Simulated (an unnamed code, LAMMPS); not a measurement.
# Settings and their price: amorphous polyacrylonitrile (as short chains C14N4H18) at 400 K (108 atoms)

Density of this cell: 1.06 g/cm³. The cell holds 108 atoms: 42 C, 12 N and 54 H. Cell: a = 10.456 Å, b = 10.456 Å, c = 10.456 Å, α = 90.0°, β = 90.0°, γ = 90.0°. 3 polyacrylonitrile chains of 4 units with methyl end groups placed at random, at 1.06 g/cm³; overlaps pushed apart, then 20 ps at 800 K with MMFF94 bonds, angles, torsions, charges and radii (Halgren, J. Comput. Chem. 17, 490 (1996)) in harmonic and 12-6 forms. Snapshot after 30 ps at 400 K and fixed volume.

Geometry: as in the input.

Reference run: Kohn-Sham DFT, PBE+D4, PAW (set soft_2), plane waves (unnamed code), cutoff 420 eV, Γ point, fixed occupations.

- r.m.s. force component: 1.222 eV/Å
- pressure: 3.835 GPa
- gap (highest filled to lowest empty level): 5.788 eV
- SCF cycles: 10
- time: 12 s on 4 threads of Arm Neoverse V2, shared host

**Question.** The same geometry is run again with each of these changes. How far do the results move, and how long does each run take?
- functional RPBE+D4
- k-mesh 2×2×2
- support functions medium
- functional LDA (no dispersion)
- dispersion D3(BJ)
- charge +1 (smearing 0.025 eV, spin polarised)

Each row is set against the plane-wave reference (Kohn-Sham DFT, PBE+D4, PAW (set soft_2), plane waves; r.m.s. force component 1.22 eV/Å). Energies are set beside the reference only for runs with its functional, potentials and electron count. Times are for 4 threads of Arm Neoverse V2, shared host. The reference's time includes grids, which some other runs skip.

```csv
run,"Δ force, r.m.s. (meV/Å)",share of r.m.s. force (%),Δ energy (meV/atom),Δ pressure (GPa),Δ gap (eV),cycles,time,host memory (GiB)
reference,-,-,-,-,-,10,12 s,1.1
functional RPBE+D4,91.4,7.48,-,0.510,0.0993,11,13 s,1.1
k-mesh 2×2×2,3.60,0.294,-0.119,-0.003,-0.0446,10,85 s,5.8
support functions medium,6.49,0.531,-3.70,-0.0317,-2.0e-4,14,75 s,1.8
functional LDA (no dispersion),246,20.1,-,-2.12,-0.245,11,9.3 s,1.0
dispersion D3(BJ),2.43,0.199,-,-0.0993,0,10,9.2 s,1.1
"charge +1 (smearing 0.025 eV, spin polarised)",145,11.9,-,-,-,27,38 s,1.8
```

Among the changes of functional, dispersion, potentials or spin set against this reference, functional LDA (no dispersion) moves the forces most, by 246 meV/Å r.m.s. (20 %). Among numerical settings the force difference runs from 3.6 meV/Å (k-mesh 2×2×2) to 6.5 meV/Å (support functions medium). At 108 atoms the run with support functions medium takes roughly 6.4 times the time of plane waves (whose run also made extra analyses, so the like-for-like ratio is larger), in 14 SCF cycles against 10. Differences between support functions and plane waves include what basis error the plane-wave run still has. 

[Logs are printed without paths, hosts, clocks, repeated set-up lines and the standing remarks that a program may print on its own settings, such as how far it seeks lower states.]

[Hosts, paths, dates, database ids (printed as entryN), source tags and the programs' standing remarks are cut or masked in the printed files.]

[The MMFF94 radii named for the starting cell were scaled by 0.96; in molecules described by MMFF94, hydrogen bound to N, O or S took a small fixed 12-6 site in their place.]
